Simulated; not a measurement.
# Optical response of a layer of SiS2 (model structure), part 2 of 2

Wanted: the polarisability per area and the absorbance of a SiS2 (model structure) sheet. The structure is a model built here, which may or may not match a known phase.

DFT, PBE, plane-wave PAW, default files, scalar-relativistic, independent-particle optical response without local fields.

So far. Step 3 (Ground state and bands): There is a gap, 1.69 eV on the path, so no carriers' term is needed.

**4. Spectrum**

With the density converged, the vertical transitions are summed over the zone.

This step: DFT, PBE, plane-wave PAW, default files, scalar-relativistic, independent-particle optical response without local fields.

Contents of input.yaml:

```yaml
crystal:
  lattice:
    - [3.3840845497, 0.0, 0.0]
    - [0.0, 3.3840845497, 0.0]
    - [0.0, 0.0, 17.71]
  atoms:
    - { symbol: S, position: [0.0, 0.0, 0.5764100532] }
    - { symbol: S, position: [0.5, 0.5, 0.4235899468] }
    - { symbol: Si, position: [0.0, 0.5, 0.5] }
kpoints:
  mp_grid: { grid: [8, 8, 1] }
scf:
  occupations: { method: fixed }
hamiltonian:
  xc: pbe
  pseudopotentials: { kind: paw }
output:
  optics:
    e_range: [0, 12]
    de: 0.05
    sigma: 0.1
    nscf_kmesh: { grid: [14, 14, 1] }
    bands: { spectra_wanted_up_to: 12 }
```

Command:

```bash
> dft run input.yaml --threads 4 --pin off --max-ram 8192MiB --backend cpu --events-out ev --progress --plain --runs-dir out
```

Numbers of over 12 decimals in the logs are rounded to 6 here.

Log:

```text
[...]
Crystal: 3 atoms, lattice volume = 202.815 Å³
Basis set: ecut = 420 eV, 3963 PW (Γ)
Bands: 12, of which v1, the nominal top of the filled ones, is band 8 counted from 1 (7 counted from 0)
Symmetry: 8 space group operations
[...]
k-points: 15 of 64
[...]
SCF iter   1: F=—  HF=-2441.678479 eV  |F-HF|=—  |Δ(HF+E_count)|=         —  Δρ=1.21e-3  dr2=5.59e-3  ethr=1.77e-3  ⟨swp⟩=5.5  Hψ=1199  notcnv=0  defer=25
[...]
SCF iter  10: F=-2441.677206 eV  HF=-2441.677206 eV  |F-HF|=9.09e-12  |Δ(HF+E_count)|=  3.37e-11  Δρ=1.06e-8  dr2=3.45e-13  ethr=1.00e-12  ⟨swp⟩=6.9  Hψ=1127  notcnv=0
SCF 1 converged in 10 iterations: F = -2441.677206 eV  dr2 = 3.45e-13
[...]
output.optics: what the bands over the 37 summed would add to eps1, eps2 and the energy-loss function is held between a lower and an upper bound (9 Lanczos steps). eps1, eps2 and their loss function (loss_summed_bands) are given on every row as the summed bands alone make them. Along an axis, on a row where the two bounds hold the loss function to about 1 % of the greater of itself and 0.5 % of |1/eps|, its cell (loss_completed) is given, with the completed eps1 and eps2 that it is formed of (a cell that is left empty reads nan in the table and null in the record). The two bounds hold it so along every axis on all 241 rows up to 12.000 eV. [rest of the remark cut]
SCF converged after 10 iterations
Free energy (F): -2441.677206 eV
[...]
Internal energy: -2441.677206 eV  (E = F + TS)
E sigma→0 (E₀):  -2441.677206 eV
Fermi energy:    -2.279287 eV
[...]
--- Band table (eV; the first three rows and the last of 15) ---
  k-point 0: bands = [... 4 lower, -5.7055, -4.6736, -2.8061, -2.8061, -0.5851, -0.0869, 2.5448, 3.0285]
  k-point 1: bands = [... 4 lower, -5.6367, -4.6567, -3.2893, -2.7385, -0.2946, 0.8479, 2.8050, 2.8953]
  k-point 2: bands = [... 4 lower, -5.4609, -5.0764, -3.8726, -2.5638, -0.0385, 1.9271, 2.9228, 3.4056]
  k-point 14: bands = [... 4 lower, -5.7111, -5.6116, -5.6116, -4.1479, 0.3954, 0.5797, 0.5797, 4.0014]
```

Run time: 12 s. Hardware: 4 threads of Intel Xeon Platinum 8259CL at 2.50GHz (Skylake/Cascade Lake), shared host; peak memory 0.79 GiB.

Read-outs, printed or worked out from the files:

```
static polarisability along x                         : 2.242 Å
onset (0.5 % absorbance, or the direct gap if higher) : 3.984 eV
strongest absorbance peak                             : 5.405 eV
peak absorbance                                       : 29.57 %
least direct gap on the mesh                          : 2.221 eV
bands summed                                          : 37
spectra valid up to                                   : 16.65 eV
program's estimate of the k-sum error in Im epsilon   : 0.05 %
electrons in the f-sum                                : 13.01
```

Table of absorbance of the free sheet, E ∥ x or y by photon energy; read off at these points:

photon energy (eV), absorbance of the free sheet, E ∥ x or y (%) and a bar:
```
    2.000        0.0 
    2.250        0.0 
    2.500        0.3 
    2.750        0.2 
    3.000        0.2 
    3.250        0.1 
    3.500        0.1 
    3.750        0.2 
    4.000        0.6 #
    4.250        1.4 #
    4.500        1.3 #
    4.750        4.9 #####
    5.000        9.9 ##########
    5.250       19.7 ####################
    5.400       29.6 ##############################
    5.500       25.5 ##########################
    5.750       19.5 ####################
    6.000       14.9 ###############
    6.250       13.4 ##############
    6.500       10.9 ###########
    6.750        9.2 #########
    7.000        8.0 ########
    7.250        9.7 ##########
    7.500       11.8 ############
    7.750       14.6 ###############
    8.000       15.9 ################
    8.100       19.1 ###################
    8.250       16.4 #################
    8.500       14.8 ###############
    8.750       12.7 #############
    8.900       14.1 ##############
    9.000       13.8 ##############
    9.250       12.3 ############
    9.500       12.4 #############
    9.600       14.1 ##############
    9.750       12.7 #############
   10.000        8.1 ########
   10.250        7.0 #######
   10.500        7.5 ########
   10.750        9.4 ##########
   10.850        9.9 ##########
   11.000        8.8 #########
   11.250        6.8 #######
   11.500        6.0 ######
   11.750        6.6 #######
   12.000        7.0 #######
```

The Im polarisability per area, E ∥ x or y has structure finer than the step of the table below, so its rows give means over 0.5 eV, whole bins alone (the curve runs from 0 to 12 eV). Peaks (eV: height): 5.40: 12.8, 8.10: 4.64.

The Im polarisability per area, E ∥ x or y by photon energy; means over each step:

```csv
photon energy (eV),"Im polarisability per area, E ∥ x or y (Å)"
1.5,0
2.0,0.00434
2.5,0.133
3.0,0.103
3.5,0.0601
4.0,0.332
4.5,0.592
5.0,3.97
5.5,9.24
6.0,5.10
6.5,3.04
7.0,2.16
7.5,2.84
8.0,3.73
8.5,3.07
9.0,2.71
9.5,2.40
10.0,1.54
10.5,1.28
11.0,1.36
11.5,0.916
```

Table of Re polarisability per area, E ∥ x or y by photon energy:

```csv
photon energy (eV),"Re polarisability per area, E ∥ x or y (Å)"
0.00,2.24
0.25,2.25
0.50,2.26
0.75,2.28
1.00,2.30
1.25,2.34
1.50,2.39
1.75,2.45
2.00,2.54
2.25,2.68
2.50,2.73
2.75,2.76
3.00,2.85
3.25,3.04
3.50,3.29
3.75,3.64
4.00,4.27
4.25,4.25
4.50,5.21
4.75,7.39
5.00,6.82
5.25,9.01
5.50,-0.940
5.75,-0.160
6.00,-1.83
6.25,-1.13
6.50,-1.15
6.75,-0.770
7.00,0.187
7.25,0.382
7.50,0.492
7.75,0.277
8.00,0.942
8.25,-1.16
8.50,-1.50
8.75,-0.829
9.00,-1.37
9.25,-1.47
9.50,-1.10
9.75,-2.01
10.00,-2.06
10.25,-1.47
10.50,-1.12
10.75,-1.17
11.00,-1.59
11.25,-1.55
11.50,-1.33
11.75,-1.26
12.00,-1.32
```

**5. Static response with local fields**

Perturbation theory gives the static response with local fields and the functional's kernel, and it needs no empty bands.

This step: DFT, PBE, plane-wave PAW, default files, scalar-relativistic, static field response by perturbation theory with local fields.

input.yaml, the sections that differ from step 4:

```yaml
crystal:
  lattice:
    - [3.3840845497, 0.0, 0.0]
    - [0.0, 3.3840845497, 0.0]
    - [0.0, 0.0, 17.71]
  atoms:
    - { symbol: S, position: [0.0, 0.0, 0.5764100532] }
    - { symbol: S, position: [0.5, 0.5, 0.4235899468] }
    - { symbol: Si, position: [0.0, 0.5, 0.5] }
  periodic: [true, true, false]
dielectric: {}
# kpoints, scf, hamiltonian: as in step 4
# output: removed
```

Log:

```text
[...]
Warning: crystal.symmetry: narrowed to the stabiliser of the run's FFT grids — unitary ops 8 → 4. A dielectric: run reduces its k-points by its symmetry operations and, unless it solves one direction alone, fills in the field directions that it does not solve by them, which is exact only for operations that map its FFT grids onto themselves: under any other, a row that it fills in would bear another direction's share of the grids' error, or an atom's Born charges a like atom's. Excluded: 4 operations. The run can therefore solve more perturbations, solve them on more k-points, or both, and cost more. [rest of the remark cut]
[...]
Crystal: 3 atoms, lattice volume = 334.547 Å³
Basis set: ecut = 420 eV, 6521 PW (Γ), exchange–correlation on 48×48×400 points (8 copies of the dense FFT grid, shifted against one another)
Bands: 12, of which v1, the nominal top of the filled ones, is band 8 counted from 1 (7 counted from 0)
Symmetry: 8 space group operations
k-points: 34 of 64 (irreducible under 1 space group operation, time reversal used)
[...]
SCF iter   1: F=—  HF=-2441.678020 eV  |F-HF|=—  |Δ(HF+E_count)|=         —  Δρ=9.75e-4  dr2=5.23e-3  ethr=1.77e-3  ⟨swp⟩=7.2  Hψ=3125  notcnv=0  defer=63
[...]
SCF iter   9: F=-2441.677074 eV  HF=-2441.677074 eV  |F-HF|=3.18e-12  |Δ(HF+E_count)|=  1.60e-10  Δρ=2.75e-8  dr2=4.63e-12  ethr=1.00e-12  ⟨swp⟩=13.6  Hψ=3161  notcnv=0
SCF 1 converged in 9 iterations: F = -2441.677074 eV  dr2 = 4.63e-12
[...]
DFPT response loops at Γ: preconditioner auto → none (the input reference at scf.mixing.eps_inf says where Resta's filter doesn't serve); β = 0.50; Broyden in place of MSR1
── the response to a field inside a basis, on 10×10×1 k-points: an SCF that follows is theirs, and a resumed run solves both again ──
Bands: 9, of which v1, the nominal top of the filled ones, is band 8 counted from 1 (7 counted from 0)
k-points: 25 of 100 (irreducible under 4 space group operations)
[...]
Eigensolver: Dense (25 Hₖ)
SCF iter   1: F=—  HF=-2441.676553 eV  |F-HF|=—  |Δ(HF+E_count)|=         —  Δρ=3.53e-5  dr2=1.20e-6  ethr=1.00e-1
[...]
SCF iter   4: F=-2441.676554 eV  HF=-2441.676554 eV  |F-HF|=3.07e-10  |Δ(HF+E_count)|=   4.05e-8  Δρ=9.88e-7  dr2=2.42e-9  ethr=1.54e-9
SCF 1 converged in 4 iterations: F = -2441.676554 eV  dr2 = 2.42e-9
[...]
SCF converged after 9 iterations
Free energy (F): -2441.677074 eV
[...]
Internal energy: -2441.677074 eV  (E = F + TS)
E sigma→0 (E₀):  -2441.677074 eV
Fermi energy:    -5.612897 eV
[...]
--- Band table (eV; the first three rows and the last of 34) ---
  k-point 0: bands = [... 4 lower, -9.0391, -8.0072, -6.1397, -6.1397, -3.9187, -3.4206, -0.7729, -0.3704]
  k-point 1: bands = [... 4 lower, -8.9703, -7.9903, -6.6229, -6.0721, -3.6283, -2.4858, -0.5255, -0.4382]
  k-point 2: bands = [... 4 lower, -8.7945, -8.4100, -7.2063, -5.8974, -3.3722, -1.4069, -0.4087, 0.0720]
  k-point 33: bands = [... 4 lower, -9.0447, -8.9452, -8.9452, -7.4816, -2.9382, -2.7540, -2.7540, 0.6678]
--- Dielectric response (ions clamped): 3 representative field directions + reference, inside a basis on a mesh of 100 k-points (Σ response iterations 15) ---
  ε∞ (high-frequency dielectric tensor):
        1.849747     0.000000    -0.000000
        0.000000     1.849747     0.000000
       -0.000000     0.000000     1.149185
  α∞ (the layer's polarisability for a field applied outside it; Å, Gaussian; ε∞ is over the cell's 29.213 Å):
        1.975396     0.000000    -0.000000
        0.000000     1.975396     0.000000
       -0.000000     0.000000     0.346808
  Born effective charges Z* (e; rows j = field, columns β = displacement):
    site 0:
        -0.85671    0.00000   -0.00000
         0.00000   -2.55866    0.00000
        -0.00000    0.00000   -0.15288
    site 1:
        -2.55866    0.00000    0.00000
         0.00000   -0.85671    0.00000
        -0.00000    0.00000   -0.15288
    site 2:
         3.41537    0.00000    0.00000
         0.00000    3.41537    0.00000
         0.00000    0.00000    0.30576
  Z* charge neutrality: 7.820e-3 e pre-enforcement
  solved inside a basis spanned on kpoints, on 10×10×1 k-points, its susceptibility summed on 14×14×1: ε∞ is read to err by 4.6e-3, Z* by 3.1e-2 e (field_mesh: kpoints solves on kpoints); Z* is corrected for what the basis lacks
```

Elapsed: 28 s, on 4 threads; peak memory 1.1 GiB; 1.7 min of CPU time.

Read-outs, printed or worked out from the files:

* static polarisability along x: 1.975 Å

Polarisability per area with local fields (Å):

```
1.98 0.00 0.00
0.00 1.98 0.00
0.00 0.00 0.35
```

Diagonal elements. Born, by row:

```csv
atom,Z*xx (e),Z*yy (e),Z*zz (e)
S1,-0.857,-2.559,-0.153
S2,-2.559,-0.857,-0.153
Si3,3.415,3.415,0.306
```

The principal values of the polarisability per area with local fields are 0.35, 1.98 and 1.98 Å.

**6. Summary of results**

```
gap on the path                                                   : 1.69 eV
least direct gap on the path                                      : 2.22 eV
static polarisability along x                                     : 2.24 Å
onset (0.5 % absorbance, or the direct gap if higher)             : 3.98 eV
strongest absorbance peak                                         : 5.40 eV
peak absorbance                                                   : 29.6 %
static polarisability along x (static response with local fields) : 1.98 Å
```

**Reading.** At this level (PBE, independent particles) the SiS2 sheet has a static in-plane polarisability of 2.24 Å (1.98 Å with local fields) and absorbs 0.0 % of green light at normal incidence. The gap is indirect (1.69 eV), so absorption without phonons can begin only at the direct gap of 2.22 eV. The absorbance passes 0.5 % only at 3.98 eV, 1.76 eV above the least direct gap: the lowest transitions are weak or forbidden for this polarisation, or few states take part. In the base run the highest peak of the absorbance is 29.6 % of normally incident light, at 5.40 eV (E ∥ x, up to 12 eV). With local fields and the functional's kernel the static response is 1.98 against 2.24 for independent particles (-12 %). In the base spectrum excitons and phonon-assisted transitions are missing, and so are local fields; PBE gaps are as a rule too small, which pulls the onset down and the polarisability up. In the base run ε includes the program's bounded estimate of what the bands above those summed add. In the base run the cell is 17.7 Å high, and the in-plane polarisability is (ε − 1) times that height over 4π; a run in another cell uses its own height.

[Logs are printed without paths, hosts, clocks, repeated set-up lines and the standing remarks that a program may print on its own settings, such as how far it seeks lower states.]

[Hosts, paths, dates, database ids (printed as entryN), source tags and the programs' standing remarks are cut or masked in the printed files.]
